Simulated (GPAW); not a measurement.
# Optical response of Cu

Aim: the dielectric function of Cu, and the optical constants that follow from it.

Main program and level: GPAW 26.7.0; DFT, LDA, plane-wave PAW (GPAW data sets), scalar-relativistic, RPA, optical limit.

## (1) Set-up

Symmetry: Fm-3m, No. 225, cubic system. Conventional cell: a = 3.615 Å, b = 3.615 Å, c = 3.615 Å, α = 90.00°, β = 90.00°, γ = 90.00°. Nearest to Cu lie 12 Cu at 2.56 Å.

## (2) Ground state

First the ground state: is it a metal or has it a gap?

This step: DFT, LDA, plane-wave PAW (GPAW data sets), scalar-relativistic, ground state (GPAW 26.7.0).

gs.py reads:

```python
from ase import Atoms
from ase.dft.bandgap import bandgap
from gpaw import GPAW, PW, FermiDirac

atoms = Atoms(['Cu'],
              cell=[[0.000000000000, 1.807500000000, 1.807500000000],
                    [1.807500000000, 0.000000000000, 1.807500000000],
                    [1.807500000000, 1.807500000000, 0.000000000000]],
              scaled_positions=[[0.000000000000, 0.000000000000, 0.000000000000]],
              pbc=[True, True, True])
atoms.calc = GPAW(mode=PW(500), xc='LDA', kpts={'size': (11, 11, 11), 'gamma': True},
                  occupations=FermiDirac(0.05), maxiter=150, txt='gs.txt')
print('energy (eV)', atoms.get_potential_energy())
print('Fermi level (eV)', atoms.calc.get_fermi_level())
print('valence electrons', atoms.calc.get_number_of_electrons())
print('gap (eV)', bandgap(atoms.calc, output=None)[0])
print('direct gap (eV)', bandgap(atoms.calc, direct=True, output=None)[0])
atoms.calc.write('gs.gpw')
```

Launch:

```console
$ OMP_NUM_THREADS=1 python gs.py
```

Numbers of over 12 decimals in the logs are rounded to 6 here.

The program printed:

```text
__  _  _
 | _ |_)|_||  |
 |__||  | ||/\| - 26.7.0

Versions:
  Python: 3.12.14
  ASE:    3.29.0
  Numpy:  2.5.5
  Scipy:  1.18.1
  Libxc:  7.0.0

Input parameters:
  mode=PW(ecut=500.0),
  kpts=MonkhorstPack(size=(11, 11, 11), gamma=True),
  maxiter=150,
  occupations=Occupations(name='fermi-dirac', width=0.05, fixmagmom=False),
  xc=XC(name='LDA')

Diagonalizing LCAO Hamiltonian
Converting LCAO to pw mode

       Cu

Atoms  # Å, Bohr magnetons
|   | symbol |        x |        y |        z |    initial magnetic moments |
| 0 |     Cu | 0.000000 | 0.000000 | 0.000000 | ( 0.0000,  0.0000,  0.0000) |

Unit cell  # Å
| periodic |        x |        y |        z |  lengths |    angles |
|      yes | 0.000000 | 1.807500 | 1.807500 | 2.556191 | 60.000000 |
|      yes | 1.807500 | 0.000000 | 1.807500 | 2.556191 | 60.000000 |
|      yes | 1.807500 | 1.807500 | 0.000000 | 2.556191 | 60.000000 |

Number of symmetries: 48
Symmetry operations  # r_c * U_cc + t_c -> r_c
|    | kind |            matrix            |
|  0 |  σ   |  1, 0, 0,  1, 0,-1,  1,-1, 0 |
|  1 |  C2  |  1, 0, 0,  1,-1, 0,  1, 0,-1 |
|  2 |  E   |  1, 0, 0,  0, 1, 0,  0, 0, 1 |
|  3 |  σ   |  1, 0, 0,  0, 0, 1,  0, 1, 0 |
|  4 |  C4  |  1, 0,-1,  1, 0, 0,  1,-1, 0 |
|  5 |  S6  |  1, 0,-1,  1,-1, 0,  1, 0, 0 |
|  6 |  σ   |  1, 0,-1,  0, 1,-1,  0, 0,-1 |
|  7 |  C3  |  1, 0,-1,  0, 0,-1,  0, 1,-1 |
|  8 |  S6  |  1,-1, 0,  1, 0, 0,  1, 0,-1 |
|  9 |  C4  |  1,-1, 0,  1, 0,-1,  1, 0, 0 |
| 10 |  C3  |  1,-1, 0,  0,-1, 1,  0,-1, 0 |
| 11 |  σ   |  1,-1, 0,  0,-1, 0,  0,-1, 1 |
| 12 |  σ   |  0, 1, 0,  1, 0, 0,  0, 0, 1 |
| 13 |  C4  |  0, 1, 0,  0, 1,-1, -1, 1, 0 |
| 14 |  C3  |  0, 1, 0,  0, 0, 1,  1, 0, 0 |
| 15 |  S6  |  0, 1, 0, -1, 1, 0,  0, 1,-1 |
| 16 |  C2  |  0, 1,-1,  1, 0,-1,  0, 0,-1 |
| 17 |  σ   |  0, 1,-1,  0, 1, 0, -1, 1, 0 |
| 18 |  S4  |  0, 1,-1,  0, 0,-1,  1, 0,-1 |
| 19 |  C4  |  0, 1,-1, -1, 1, 0,  0, 1, 0 |
| 20 |  C3  |  0, 0, 1,  1, 0, 0,  0, 1, 0 |
| 21 |  σ   |  0, 0, 1,  0, 1, 0,  1, 0, 0 |
| 22 |  S6  |  0, 0, 1,  0,-1, 1, -1, 0, 1 |
| 23 |  C4  |  0, 0, 1, -1, 0, 1,  0,-1, 1 |
| 24 |  S4  |  0, 0,-1,  1, 0,-1,  0, 1,-1 |
| 25 |  C3  |  0, 0,-1,  0, 1,-1,  1, 0,-1 |
| 26 |  C2  |  0, 0,-1,  0,-1, 0, -1, 0, 0 |
| 27 |  S6  |  0, 0,-1, -1, 0, 0,  0,-1, 0 |
| 28 |  S4  |  0,-1, 1,  1,-1, 0,  0,-1, 0 |
| 29 |  C4  |  0,-1, 1,  0, 0, 1, -1, 0, 1 |
| 30 |  C2  |  0,-1, 1,  0,-1, 0,  1,-1, 0 |
| 31 |  σ   |  0,-1, 1, -1, 0, 1,  0, 0, 1 |
| 32 |  C3  |  0,-1, 0,  1,-1, 0,  0,-1, 1 |
| 33 |  S6  |  0,-1, 0,  0, 0,-1, -1, 0, 0 |
| 34 |  S4  |  0,-1, 0,  0,-1, 1,  1,-1, 0 |
| 35 |  C2  |  0,-1, 0, -1, 0, 0,  0, 0,-1 |
| 36 |  C2  | -1, 1, 0,  0, 1, 0,  0, 1,-1 |
| 37 |  S6  | -1, 1, 0,  0, 1,-1,  0, 1, 0 |
| 38 |  S4  | -1, 1, 0, -1, 0, 1, -1, 0, 0 |
| 39 |  C3  | -1, 1, 0, -1, 0, 0, -1, 0, 1 |
| 40 |  S6  | -1, 0, 1,  0, 0, 1,  0,-1, 1 |
| 41 |  C2  | -1, 0, 1,  0,-1, 1,  0, 0, 1 |
| 42 |  C3  | -1, 0, 1, -1, 1, 0, -1, 0, 0 |
| 43 |  S4  | -1, 0, 1, -1, 0, 0, -1, 1, 0 |
| 44 |  C2  | -1, 0, 0,  0, 0,-1,  0,-1, 0 |
| 45 |  i   | -1, 0, 0,  0,-1, 0,  0, 0,-1 |
| 46 |  σ   | -1, 0, 0, -1, 1, 0, -1, 0, 1 |
| 47 |  C2  | -1, 0, 0, -1, 0, 1, -1, 1, 0 |

BZ-sampling:
  Number of BZ points: 1331
  Number of IBZ points: 56

  Monkhorst-Pack size: [11, 11, 11]
  Monkhorst-Pack shift: [0, 0, 0]

K-points  # in reciprocal-cell coordinates
|     |                                coordinates |     weight |
|   0 | (  0.00000000,   0.00000000,   0.00000000) | 0.00075131 |
|   1 | (  0.09090909,   0.09090909,   0.00000000) | 0.00450789 |
|   2 | (  0.09090909,   0.09090909,   0.09090909) | 0.00601052 |
|   3 | (  0.18181818,   0.09090909,   0.09090909) | 0.00901578 |
|   4 | (  0.18181818,   0.18181818,   0.00000000) | 0.00450789 |
|   5 | (  0.18181818,   0.18181818,   0.09090909) | 0.01803156 |
|   6 | (  0.18181818,   0.18181818,   0.18181818) | 0.00601052 |
|   7 | (  0.27272727,   0.18181818,   0.09090909) | 0.01803156 |
|   8 | (  0.27272727,   0.18181818,   0.18181818) | 0.01803156 |
|   9 | (  0.27272727,   0.27272727,   0.00000000) | 0.00450789 |
| ... |                                            |            |
|  55 | (  0.45454545,   0.45454545,   0.45454545) | 0.00601052 |

Plane wave coefficients: 310
Cutoff: 500.0 eV

Spin-components: 1 (collinear spins)
Bands:           9
Projectors:      6
Spin-degeneracy: 2
Datatype:        complex128

Parallelization:
  kpt:    1
  domain: 1
  band:   1

Density:
  Valence electrons: 11.0
  Components: 1
  Grid points: [14 14 14]
  Charge: 0.0  # |e|

Potential:
  Grid points: [14 14 14]

species:
  Cu:
    name:    Copper
    id:
    Z:       29.0
    valence: 11
    core:    18
    charge:  0.0  # [|e|]
    compensation charges:
      type: gauss
      rc: 0.33  # [Å]
      lmax: 2
    cutoffs:
      filter: 2.06  # [Å]
      core: 2.43  # [Å]
    projectors
    | kind |    occ | energy [eV] | rcut [Å] |
    |   4s |  1.000 |      -4.857 |    1.164 |
    |   4p |  0.000 |      -0.783 |    1.164 |
    |   3d | 10.000 |      -5.324 |    1.058 |
    |    s |        |      22.354 |    1.164 |
    |    p |        |      26.429 |    1.164 |
    |    d |        |      21.887 |    1.058 |

    Using partial waves for Cu as LCAO basis

Reference energy: -44951.097047  # eV

eigensolver:
  PPCG
  Converge bands: occupied
  niter=2

density mixing:
  MSR1-Mixer
  Pratt-step length: 0.05
  Maximum mixing coefficient: 0.75
  Old densities: 10
  SVD Regularization: 0.005
  Good broyden scale: 1.0
  Trust region scale: 1.0
  Backstep threshold: 4.0
  History deletion threshold: 6.0
  Fourier metric: weight=20.0, sigma=0.015

occupation numbers:
  Fermi-Dirac:
    width: 0.0500  # eV

poisson solver:
  ecut: 4000.0  # eV

xc functional:
  name: None

convergence criteria:
- Maximum [total energy] change in last 3 cyles: 0.0005 eV / valence electron
- Maximum integral of absolute [dens]ity change: 0.0001 electrons / valence electron
- Maximum integral of absolute [eigenst]ate change: 4e-08 eV^2 / valence electron
maximum number of iterations: 150

SCF iterations
|iter     |      energy | eigst |  dens |
|iter:   1||   -5.685677 | +0.26 |       |
|iter:   2||   -5.274673 | -2.00 | -0.88 |
|iter:   3||   -4.658756 | -1.02 | -0.98 |
|iter:   4||   -4.645660 | -3.65 | -1.80 |
|iter:   5||   -4.635929 | -3.42 | -1.96 |
|iter:   6||   -4.635940 | -5.72 | -3.62 |
|iter:   7||   -4.635943c| -6.36 | -3.86 |
|iter:   8||   -4.635943c| -8.03c| -4.30c|

Converged in 8 steps
SCF loop duration: 3.138 s (0.392 s/step)
Energy contributions relative to reference atoms: (reference = -44951.097047)

Energy contributions:
  Kinetic:         -13.076606
  Coulomb:          10.269623
  Zero:              0.025230
  External:          0.000000
  Xc:               -1.853448
  Entropy:          -0.001484
  Spinorbit:         0.000000
  ----------------------------
  Free energy:      -4.636685
  Extrapolated:     -4.635943

dipole moment: (-7.921523, -7.921523, -7.921523)  # |e|*Ang

Fermi level: 7.686
Eigenvalues  # (at kpt = [0.000, 0.000, 0.000])
| band index |      eig [eV] | occ [0-2] |
|          0 |        -1.776 |     2.000 |
|          1 |         4.545 |     2.000 |
|          2 |         4.545 |     2.000 |
|          3 |         4.545 |     2.000 |
|          4 |         5.382 |     2.000 |
|          5 |         5.382 |     2.000 |
|          6 |        33.017 |     0.000 |
|          7 |        33.017 |     0.000 |
|          8 |        33.017 |     0.000 |

No gap
No difference between direct/indirect transitions

--- standard output ---
energy (eV) -4.635943
Fermi level (eV) 7.686451
valence electrons 11.0
gap (eV) 0.0
direct gap (eV) 0.0
```

The job ended after 4.9 s (1 thread of Arm Neoverse V1, shared host; peak memory 0.12 GiB).

Read-outs, printed or worked out from the files:

```
energy       : -4.636 eV
Fermi energy : 7.686 eV
electrons    : 11
```

There are states at the Fermi level within the smearing, so the occupations stay smeared and the carriers get a Drude term.

## (3) Bands for the response

At the fixed density, many empty bands are solved on the mesh of the response, since the spectrum sums over them.

This step: DFT, LDA, plane-wave PAW (GPAW data sets), scalar-relativistic, bands at fixed density (GPAW 26.7.0).

nscf.py reads:

```python
from ase.dft.bandgap import bandgap
from gpaw import GPAW, FermiDirac

calc = GPAW('gs.gpw').fixed_density(kpts={'size': (16, 16, 16), 'gamma': True}, nbands=21, convergence={'bands': 15},
                                    occupations=FermiDirac(0.05), txt='nscf.txt')
print('gap (eV)', bandgap(calc, output=None)[0])
print('direct gap (eV)', bandgap(calc, direct=True, output=None)[0])
print('top band over the Fermi level (eV)', min(calc.get_eigenvalues(kpt=k)[14] for k in range(len(calc.get_ibz_k_points()))) - calc.get_fermi_level())
calc.write('full.gpw', mode='all')
```

Launch:

```console
$ OMP_NUM_THREADS=1 python nscf.py
```

The program printed:

```text
Diagonalizing LCAO Hamiltonian
Converting LCAO to pw mode
convergence criteria:
- Maximum integral of absolute [eigenst]ate change: 4e-08 eV^2 / valence electron
maximum number of iterations: 150

SCF iterations
|iter     |      energy | eigst |  dens |
|iter:   1||             | +2.74 |       |
|iter:   2||             | +0.68 |       |
|iter:   3||             | -1.43 |       |
|iter:   4||             | -3.52 |       |
|iter:   5||             | -5.53 |       |
|iter:   6||             | -7.14 |       |
|iter:   7||             | -8.21c|       |
SCF steps: 7
  __  _  _
 | _ |_)|_||  |
 |__||  | ||/\| - 26.7.0

Versions:
  Python: 3.12.14
  ASE:    3.29.0
  Numpy:  2.5.5
  Scipy:  1.18.1
  Libxc:  7.0.0

Input parameters:
  mode=PW(ecut=500.0),
  convergence={'bands': 15},
  gpts=array([14, 14, 14]),
  kpts=MonkhorstPack(size=(16, 16, 16), gamma=True),
  maxiter=150,
  nbands=21,
  occupations=Occupations(name='fermi-dirac', width=0.05, fixmagmom=False),
  parallel={},
  xc=XC(name='LDA')

--- standard output ---
gap (eV) 0.0
direct gap (eV) 0.0
top band over the Fermi level (eV) 32.178633
```

Run time: 15 s. Hardware: 1 thread; peak memory 0.15 GiB.

## (4) Dielectric function, RPA

Local fields let the induced charge screen the field inside the cell, which as a rule lowers ε, most along directions where the density is uneven.

This step: DFT, LDA, plane-wave PAW (GPAW data sets), scalar-relativistic, RPA, optical limit (GPAW 26.7.0).

df.py reads:

```python
from gpaw.response.df import DielectricFunction

df = DielectricFunction('full.gpw', frequencies={'type': 'nonlinear', 'domega0': 0.03, 'omega2': 8},
                        ecut=50,
                        eta=0.15,
                        nbands=15,
                        rate=0.05,
                        txt='df.txt')
for direction in ['x']:
    df.get_dielectric_function(xc='RPA', direction=direction, filename=f'df_{direction}.csv')
```

Launch:

```console
$ OMP_NUM_THREADS=1 python df.py
```

The program printed:

```text
Using integrator: PointIntegrator
NonLinearFrequencyDescriptor(from 0.000 to 58.501 eV, 485 points)
Nonperiodic BCs:  [False False False]
Using integrator: PointIntegrator
NonLinearFrequencyDescriptor(from 0.000 to 58.501 eV, 485 points)
Nonperiodic BCs:  [False False False]
Using integrator: PointIntegrator

Calculating chi0 body with:
    Ground state adapter containing:
    Number of spins: 1
    Number of kpoints: 4096
    Number of irreducible kpoints: 145
    Number of completely occupied states: 5
    Number of partially occupied states: 6

    Linear response parametrization:
    q_c: [0.0, 0.0, 0.0]
    Number of frequency points: 485
    Planewave cutoff: 50.0
    Number of bands: 15
    Number of planewaves: 15
    Broadening (eta): 0.15

Integrating chi0 body.

Symmetries of q_c:
    Direct symmetries (Uq -> q): 48
    Indirect symmetries (TUq -> q): 0
In total 48 allowed symmetries.

145 groups of equivalent kpoints. 96.4599609375% reduction.

Integral kind: spectral function

Calculating chi0 optical extensions with:
    Ground state adapter containing:
    Number of spins: 1
    Number of kpoints: 4096
    Number of irreducible kpoints: 145
    Number of completely occupied states: 5
    Number of partially occupied states: 6

    Linear response parametrization:
    Number of frequency points: 485
    Planewave cutoff: 50.0
    Number of bands: 15
    Number of planewaves: 15
    Broadening (eta): 0.15
Integrating chi0 head and wings.

Symmetries of q_c:
    Direct symmetries (Uq -> q): 48
    Indirect symmetries (TUq -> q): 0
In total 48 allowed symmetries.

145 groups of equivalent kpoints. 96.4599609375% reduction.

Integral kind: spectral function wings

Calculating drude chi0 with:
    Number of frequency points:485
    Plasma frequency decay rate: 0.05 eV

    Ground state adapter containing:
    Number of spins: 1
    Number of kpoints: 4096
    Number of irreducible kpoints: 145
    Number of completely occupied states: 5
    Number of partially occupied states: 6

Symmetries of q_c:
    Direct symmetries (Uq -> q): 48
    Indirect symmetries (TUq -> q): 0
In total 48 allowed symmetries.

145 groups of equivalent kpoints. 96.4599609375% reduction.

Integral kind: intraband
Plasma frequency:
[[7.59-0.j 0.  +0.j 0.  +0.j]
 [0.  +0.j 7.59-0.j 0.  +0.j]
 [0.  +0.j 0.  +0.j 7.59-0.j]]
```

It took 4.7 s on 1 thread; peak memory 0.18 GiB.

Some rows of df_x.csv (energy; Re and Im without local fields; Re and Im with them):

```text
0.000000, 23046.739364, -0.000000, 23046.730373, -0.000000
0.429336, -292.680813, 70.935792, -292.690229, 70.935471
0.878195, -66.149275, 8.684828, -66.160380, 8.683881
1.347938, -22.566347, 3.045148, -22.582721, 3.041566
1.840057, -6.564648, 5.815273, -6.579246, 5.783611
2.356191, -3.670141, 5.193162, -3.664949, 5.174952
2.898142, -1.742516, 6.447277, -1.717094, 6.445083
3.467895, -1.386120, 5.283455, -1.378491, 5.307703
4.067647, 0.108052, 4.091215, 0.079619, 4.092632
4.699832, 0.035650, 5.845513, 0.024258, 5.841021
5.367152, -2.400006, 5.012165, -2.382393, 5.010361
6.072622, -0.732774, 3.883185, -0.712804, 3.891734
6.819608, -0.811911, 2.501413, -0.795212, 2.502604
7.611886, -0.615958, 2.767979, -0.593832, 2.808356
8.453705, -0.293136, 2.076159, -0.291246, 2.099925
9.349861, -0.205895, 1.691705, -0.233137, 1.722704
10.305790, -0.090593, 1.722493, -0.115594, 1.735513
11.327680, 0.286361, 1.319277, 0.254678, 1.308417
12.422601, 0.193982, 1.660367, 0.185617, 1.660374
13.598673, 0.375746, 1.397313, 0.356082, 1.373848
```

The Im ε, E ∥ x has structure finer than the step of the table below, so its rows give means over 0.5 eV, whole bins alone (the curve runs from 0.305 to 14.0 eV). Peaks (eV: height): 2.06: 6.87, 2.82: 6.51, 4.98: 6.62, 6.33: 4.26.

Sum at mesh points, not converged in k. The Im ε, E ∥ x by photon energy; means over each step:

```csv
photon energy (eV),"Im ε, E ∥ x"
1.0,6.84
1.5,3.27
2.0,6.27
2.5,5.86
3.0,6.24
3.5,5.54
4.0,4.73
4.5,5.83
5.0,6.14
5.5,4.25
6.0,3.68
6.5,3.48
7.0,2.70
7.5,2.62
8.0,2.50
8.5,2.21
9.0,1.95
9.5,1.65
10.0,1.79
10.5,1.59
11.0,1.38
11.5,1.33
12.0,1.50
12.5,1.57
13.0,1.34
13.5,1.33
```

Values under 1 per cm are given as 1; sum at mesh points, not converged in k. Absorption coefficient, E ∥ x against photon energy:

```csv
photon energy (eV),"absorption coefficient, E ∥ x (1/cm)"
0.492,7.5e5
1.010,7.1e5
1.486,6.1e5
1.985,5.5e5
2.508,5.3e5
3.018,6.2e5
3.510,6.4e5
3.980,6.4e5
4.516,7.8e5
4.981,9.6e5
5.515,1.0e6
6.021,9.2e5
6.494,1.1e6
6.985,9.2e5
7.496,9.3e5
8.026,9.9e5
8.516,9.5e5
9.023,1.0e6
9.483,9.2e5
10.026,9.8e5
10.519,9.7e5
11.029,9.2e5
11.479,8.6e5
12.023,9.2e5
12.504,1.1e6
13.000,9.9e5
13.512,9.7e5
```

Sum at mesh points, not converged in k. The loss function −Im 1/ε at q → 0, E ∥ x by energy loss; read off at these points:

```csv
energy loss (eV),"loss function −Im 1/ε at q → 0, E ∥ x"
0.500,9.3e-4
0.750,0.00154
1.000,0.00246
1.250,0.00435
1.500,0.0112
1.750,0.0545
2.000,0.0856
2.250,0.0997
2.500,0.146
2.750,0.146
3.000,0.149
3.250,0.159
3.500,0.183
3.750,0.175
4.000,0.232
4.068,0.244
4.250,0.186
4.500,0.169
4.750,0.172
5.000,0.150
5.250,0.157
5.500,0.197
5.750,0.277
5.816,0.295
6.000,0.251
6.250,0.241
6.500,0.235
6.750,0.332
7.000,0.333
7.250,0.381
7.500,0.359
7.750,0.390
8.000,0.383
8.250,0.403
8.500,0.457
8.750,0.410
9.000,0.473
9.250,0.575
9.500,0.603
9.684,0.629
9.750,0.614
10.000,0.537
10.250,0.570
10.500,0.634
10.750,0.672
11.000,0.715
11.177,0.782
11.250,0.772
11.500,0.721
11.750,0.650
12.000,0.632
12.250,0.582
12.500,0.632
12.750,0.687
13.000,0.745
13.250,0.735
13.500,0.718
13.750,0.700
```

The reflectivity at normal incidence, E ∥ x has structure finer than the step of the table below, so its rows give means over 0.25 eV, whole bins alone (the curve runs from 0.305 to 14.0 eV). Peaks (eV: height): 5.416: 44.6, 6.494: 39.8, 7.153: 31.8, 7.670: 29.5, 8.208: 29.6, 8.959: 29.6, 10.377: 21.1.

Sum at mesh points, not converged in k. Table of reflectivity at normal incidence, E ∥ x by photon energy; means over each step:

```csv
photon energy (eV),"reflectivity at normal incidence, E ∥ x (%)"
0.50,97.3
0.75,97.1
1.00,96.6
1.25,95.5
1.50,91.3
1.75,73.6
2.00,60.0
2.25,56.5
2.50,44.9
2.75,41.8
3.00,41.3
3.25,39.4
3.50,37.4
3.75,35.5
4.00,31.6
4.25,27.6
4.50,32.7
4.75,33.2
5.00,37.4
5.25,41.7
5.50,42.6
5.75,34.5
6.00,30.6
6.25,32.7
6.50,38.8
6.75,34.0
7.00,29.0
7.25,28.9
7.50,26.3
7.75,27.7
8.00,26.1
8.25,28.4
8.50,24.2
8.75,26.3
9.00,28.6
9.25,23.2
9.50,21.2
9.75,17.8
10.00,19.0
10.25,20.6
10.50,20.3
10.75,18.5
11.00,17.5
11.25,14.5
11.50,13.0
11.75,12.0
12.00,12.7
12.25,13.9
12.50,16.2
12.75,15.8
13.00,14.3
13.25,13.4
13.50,12.5
13.75,13.5
```

The Im ε, E ∥ x has structure finer than the step of the table below, so its rows give means over 0.5 eV, whole bins alone (the curve runs from 0.305 to 14.0 eV). Peaks (eV: height): without local fields 2.06: 6.90, 2.82: 6.52, 4.98: 6.63, 6.33: 4.25; with local fields 2.06: 6.87, 2.82: 6.51, 4.98: 6.62, 6.33: 4.26.

Sum at mesh points, not converged in k. The Im ε, E ∥ x by photon energy; means over each step:

```csv
photon energy (eV),without local fields,with local fields
1.0,6.84,6.84
1.5,3.28,3.27
2.0,6.29,6.27
2.5,5.87,5.86
3.0,6.24,6.24
3.5,5.52,5.54
4.0,4.72,4.73
4.5,5.84,5.83
5.0,6.15,6.14
5.5,4.25,4.25
6.0,3.69,3.68
6.5,3.47,3.48
7.0,2.69,2.70
7.5,2.59,2.62
8.0,2.47,2.50
8.5,2.19,2.21
9.0,1.91,1.95
9.5,1.63,1.65
10.0,1.78,1.79
10.5,1.58,1.59
11.0,1.38,1.38
11.5,1.34,1.33
12.0,1.52,1.50
12.5,1.57,1.57
13.0,1.34,1.34
13.5,1.35,1.33
```

Optical constants at common wavelengths, from n + ik = √ε:

```csv
wavelength (nm),n,k,R (%),1/α
1550,0.63,9.041,97.0,14 nm
633,1.22,2.722,60.4,19 nm
532,1.14,2.315,54.1,18 nm
365,1.48,1.936,40.2,15 nm
308,1.38,1.494,30.1,16 nm
248,1.71,1.921,38.1,10 nm
193,1.16,1.696,38.4,9.1 nm
```

A polished face would reflect 55 % of daylight and look faintly yellow (CIE x = 0.343, y = 0.358 under D65).

## (5) What came out

At this level (LDA, RPA) Cu is a metal. The mesh is too coarse to trust the carriers' weight, the reflectivity or the colour to better than tens of per cent. A polished face would reflect 55 % of daylight and look faintly yellow (CIE x = 0.343, y = 0.358 under D65). The carriers' damping of 0.05 eV is typed, not computed; it shapes the response at the lowest energies. In this version of GPAW the matrix elements of the optical limit are incomplete, which can lower ε − 1 by up to a tenth where first-row anions or d states rule, and shift it by more in d metals. GPAW's carrier term has the form −ωp²/(ω + i·rate)², which damps like twice the rate and fails at low energy, so the curves leave the lowest energies out. The sum runs over mesh points 0.19 Å⁻¹ apart with no interpolation, so peaks are partly noise of the mesh, and the Drude plasma energy, a sum over the Fermi surface, isn't converged.

[Machine, clock and banner lines and Python warnings are left out of the logs.]

[Logs are printed without paths, hosts, clocks, repeated set-up lines and the standing remarks that a program may print on its own settings, such as how far it seeks lower states.]

[Hosts, paths, dates, database ids (printed as entryN), source tags and the programs' standing remarks are cut or masked in the printed files.]
